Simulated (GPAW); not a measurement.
Records of electronic-structure calculations.

```json
{"subject": "CsNbN2 (Fd-3m): G0W0 with GPAW, start to end", "lattice_ang": [[-0.0, 4.4812, 4.4812], [4.4812, -0.0, 4.4812], [4.4812, 4.4812, -0.0]], "atoms": [["Cs", 0.25, 0.25, 0.25], ["Cs", 0.0, 0.0, 0.0], ["Nb", 0.75, 0.75, 0.75], ["Nb", 0.5, 0.5, 0.5], ["N", 0.625, 0.625, 0.625], ["N", 0.125, 0.625, 0.625], ["N", 0.625, 0.125, 0.625], ["N", 0.625, 0.625, 0.125]], "method": "DFT, LDA, plane waves, PAW (and 1 further level or step)", "program": "GPAW 26.7.0", "settings_of_one_run": "cutoff 600 eV, GPAW PAW setups 1.2.1 data release, 2×2×2 k-mesh, nbands 418", "cost": "3 runs, 5.5 min in all on 4 MPI ranks of Arm Neoverse V1, shared host (the runs of this entry)", "notes": "The cell and positions are those that the Materials Project relaxed with its own functionals (PBE, PBE+U or r2SCAN), kept fixed. Limits: no spin-orbit coupling. Bands and cutoff are finite, so the gap is not at the basis limit. The miss can reach some tenths of an eV and take either sign; the mesh is an error of its own. The 2×2×2 mesh is coarse for this cell, which bears on the long-range parts of exchange and screening.", "results": {"lda_gap": "1.56 eV, indirect (only 12 meV under the direct gap)", "g0w0_gap_on_the_mesh": "2.79 eV", "gw_settings": "2×2×2 mesh, 189 bands, screening to 60 eV, Godby-Needs plasmon pole", "known_limits": "not at the basis limit; no spin-orbit coupling; coarse k mesh"}}
```

[Paths, hosts, dates, memory and timing lines, banners, echoed tables and standing remarks are left out of the program output.]

[Logs are printed without paths, hosts, clocks, repeated set-up lines and the standing remarks that a program may print on its own settings, such as how far it seeks lower states.]

[Runs of the session that timed out or met a known fault of the program may be left out.]

[Hosts, paths, dates, database ids (printed as entryN), source tags and the programs' standing remarks are cut or masked in the printed files.]
